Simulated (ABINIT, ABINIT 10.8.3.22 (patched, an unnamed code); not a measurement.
# GaN (F-43m): changed settings of a GW run in ABINIT

A base run on GaN (F-43m), then changed inputs.

Method: LDA and many-body steps on it, plane waves, in ABINIT 10.8.3.22 (patched build).

Most raw output is cut from this account.

## 1. The starting structure

It takes space group F-43m (No. 216, cubic). The conventional cell has a = 4.507 Å, b = 4.507 Å, c = 4.507 Å, α = 90.00°, β = 90.00°, γ = 90.00°. Ga has 4 N at 1.95 Å nearest. N has 4 Ga at 1.95 Å nearest. Farther neighbours and most contacts between anions are not listed.

The cell and positions are those that the Materials Project relaxed with its own functionals (PBE, PBE+U or r2SCAN), kept fixed. This is not the form that GaN usually takes at ambient conditions.

## 2. Screening, 4×4×4 mesh, 36 bands, screening to 141.5 eV

This step: ABINIT 10.8.3.22 (patched build); RPA screening on LDA, plane waves, norm-conserving pseudopotentials.

The RPA dielectric matrix is built and inverted for each q.

run.abi reads:

```
acell 3*1.0 Angstrom
rprim 
  0.000000000000 2.253500607500 2.253500607500
  2.253500607500 0.000000000000 2.253500607500
  2.253500607500 2.253500607500 0.000000000000
ntypat 2
znucl 31 7
natom 2
typat 1 2
xred 
  0.000000000000 0.000000000000 0.000000000000
  0.750000000000 0.750000000000 0.750000000000
pp_dirpath "pseudos"
pseudos "Ga.upf, N.upf"
ecut 36
ngkpt 4 4 4
nshiftk 1
shiftk 0 0 0
kptopt 1
chksymbreak 0
istwfk *1
occopt 1
irdwfk 1
optdriver 3
nband 36
ecuteps 5.2
inclvkb 2
awtr 1
symchi 1
indata_prefix "in"
outdata_prefix "out"
tmpdata_prefix "tmp"
```

The run is started by

```
abinit run.abi > log
```

Wall time 11 s (1 MPI rank of Arm Neoverse V1, shared host); peak memory 0.13 GiB.

Numbers from this step:

| Item | Value |
| --- | --- |
| ε∞ with local fields, on this mesh, along the program's q direction | 9.328 |
| the same without local fields | 9.962 |
| plasma frequency | 32.93 eV |
| plane waves in the screening matrix | 89 |

Local fields lower ε∞ by 6 %. On a Γ-centred mesh this coarse the value itself is usually too large, while a short band sum pulls it down.

## 3. Base

The self-energy is evaluated for the states that the input lists, and the levels follow from it, in one-shot runs by the linearised quasiparticle equation.

This step: G0W0 on LDA, plane waves, norm-conserving pseudopotentials.

run.abi: that of step 2 with these lines changed.

```diff
@@ -23,8 +23,15 @@
 irdwfk 1
-optdriver 3
+optdriver 4
 nband 36
+gwcalctyp 0
+ecutsigx 36
+symsigma 1
+nkptgw 1
+kptgw 
+  0.0000000000 0.0000000000 0.0000000000
+bdgw 
+  7 13
 ecuteps 5.2
-inclvkb 2
-awtr 1
-symchi 1
+irdscr 1
+ppmodel 1
 indata_prefix "in"
```

The run is started by

```
abinit run.abi > log
```

The job ended after 3.3 s (1 MPI rank; peak memory 0.14 GiB).

Numbers from this step:

```
G0W0 gap on the points computed              : 2.246 eV
starting gap on the mesh                     : 1.770 eV
k of the valence top                         : 0, 0, 0
k of the conduction bottom                   : 0, 0, 0
Z at the valence top                         : 0.791
Z at the conduction bottom                   : 0.814
least direct G0W0 gap on the computed points : 2.246 eV
```

The gap on the mesh goes from 1.77 eV to 2.25 eV, a correction of +0.48 eV.

## 4. Smaller part of the screening matrix

run.abi: that of step 3 with these lines changed.

```diff
@@ -33,3 +33,3 @@
   7 13
-ecuteps 5.2
+ecuteps 2.6
 irdscr 1
```

The run is started by

```
abinit run.abi > log
```

Wall time 2.6 s (1 MPI rank); peak memory 0.13 GiB.

Numbers from this step:

```yaml
g0w0_gap_on_the_points_computed: 2.067 eV
starting_gap_on_the_mesh: 1.770 eV
k_of_the_valence_top: 0, 0, 0
k_of_the_conduction_bottom: 0, 0, 0
z_at_the_valence_top: 0.804
z_at_the_conduction_bottom: 0.826
least_direct_g0w0_gap_on_the_computed_points: 2.067 eV
```

## 5. Another k mesh than the file's

run.abi: that of step 4 with these lines changed.

```diff
@@ -15,3 +15,3 @@
 ecut 36
-ngkpt 4 4 4
+ngkpt 5 5 5
 nshiftk 1
@@ -33,3 +33,3 @@
   7 13
-ecuteps 2.6
+ecuteps 5.2
 irdscr 1
```

The run is started by

```
abinit run.abi > log
```

Wall time 1.6 s (1 MPI rank); peak memory 0.05 GiB.

The run stopped with an error after 1.6 s.

The program's words: Cannot continue, basic dimensions/parameters reported in the header do not agree with input file. Check consistency between the content of the WFK external file and the input file.

The fault put into this input: another k mesh than the file's.

## 6. The runs together

Times are wall times on 1 MPI rank of Arm Neoverse V1, shared host, good to a factor of about two. A run's time includes the screening step that it read.

| run | mesh | bands | screening cutoff (eV) | DFT gap (eV) | gap on the mesh (eV) | direct (eV) | ε∞ used | time |
| --- | --- | --- | --- | --- | --- | --- | --- | --- |
| base | 4×4×4 | 36 | 141.5 | 1.770 | 2.246 | 2.246 | 9.33 | 14 s |
| smaller part of the screening matrix | 4×4×4 | 36 | 70.7 | 1.770 | 2.067 | 2.067 | 9.33 | 13 s |

## 7. Results

| Item | Value |
| --- | --- |
| base | 2.246 eV |
| smaller part of the screening matrix | 2.067 eV |
| known limits | not at the basis limit; exchange with frozen shells missing; no spin-orbit coupling; coarse k mesh |

**Reading.** Smaller part of the screening matrix: −0.179 eV against base (keys changed: ecuteps). Bands and cutoff are finite, so the gap is not at the basis limit. The miss can reach some tenths of an eV and take either sign; the mesh is an error of its own. In the G0W0 runs levels were corrected at 1 k point alone, so a gap called «on the mesh» is the least over those, and an edge elsewhere would be missed. The 4×4×4 mesh is coarse for this cell, which bears on the long-range parts of exchange and screening. The norm-conserving file of at least one element keeps a d shell over frozen s and p shells of the same row. Exchange with those shells is missing from the self-energy, an error of 0.3 to 0.9 eV in cases checked, whose sign depends on which edge lies on those atoms. The many-body steps are scalar-relativistic: spin-orbit coupling is not in them.

[Paths, hosts, dates, memory and timing lines, banners, echoed tables and standing remarks are left out of the program output.]

[Logs are printed without paths, hosts, clocks, repeated set-up lines and the standing remarks that a program may print on its own settings, such as how far it seeks lower states.]

[Runs of the session that timed out or met a known fault of the program may be left out.]

[Hosts, paths, dates, database ids (printed as entryN), source tags and the programs' standing remarks are cut or masked in the printed files.]

[G0W0 gaps are taken among the corrected bands and points alone; a level outside them can change the order at an edge.]

[Where the unnamed code stands beside ABINIT at settings called matched, ABINIT's density can come from a denser mesh and the files from another edition; pairs whose starting gaps differed by over 0.03 eV were left out, so agreement reads better than it is.]
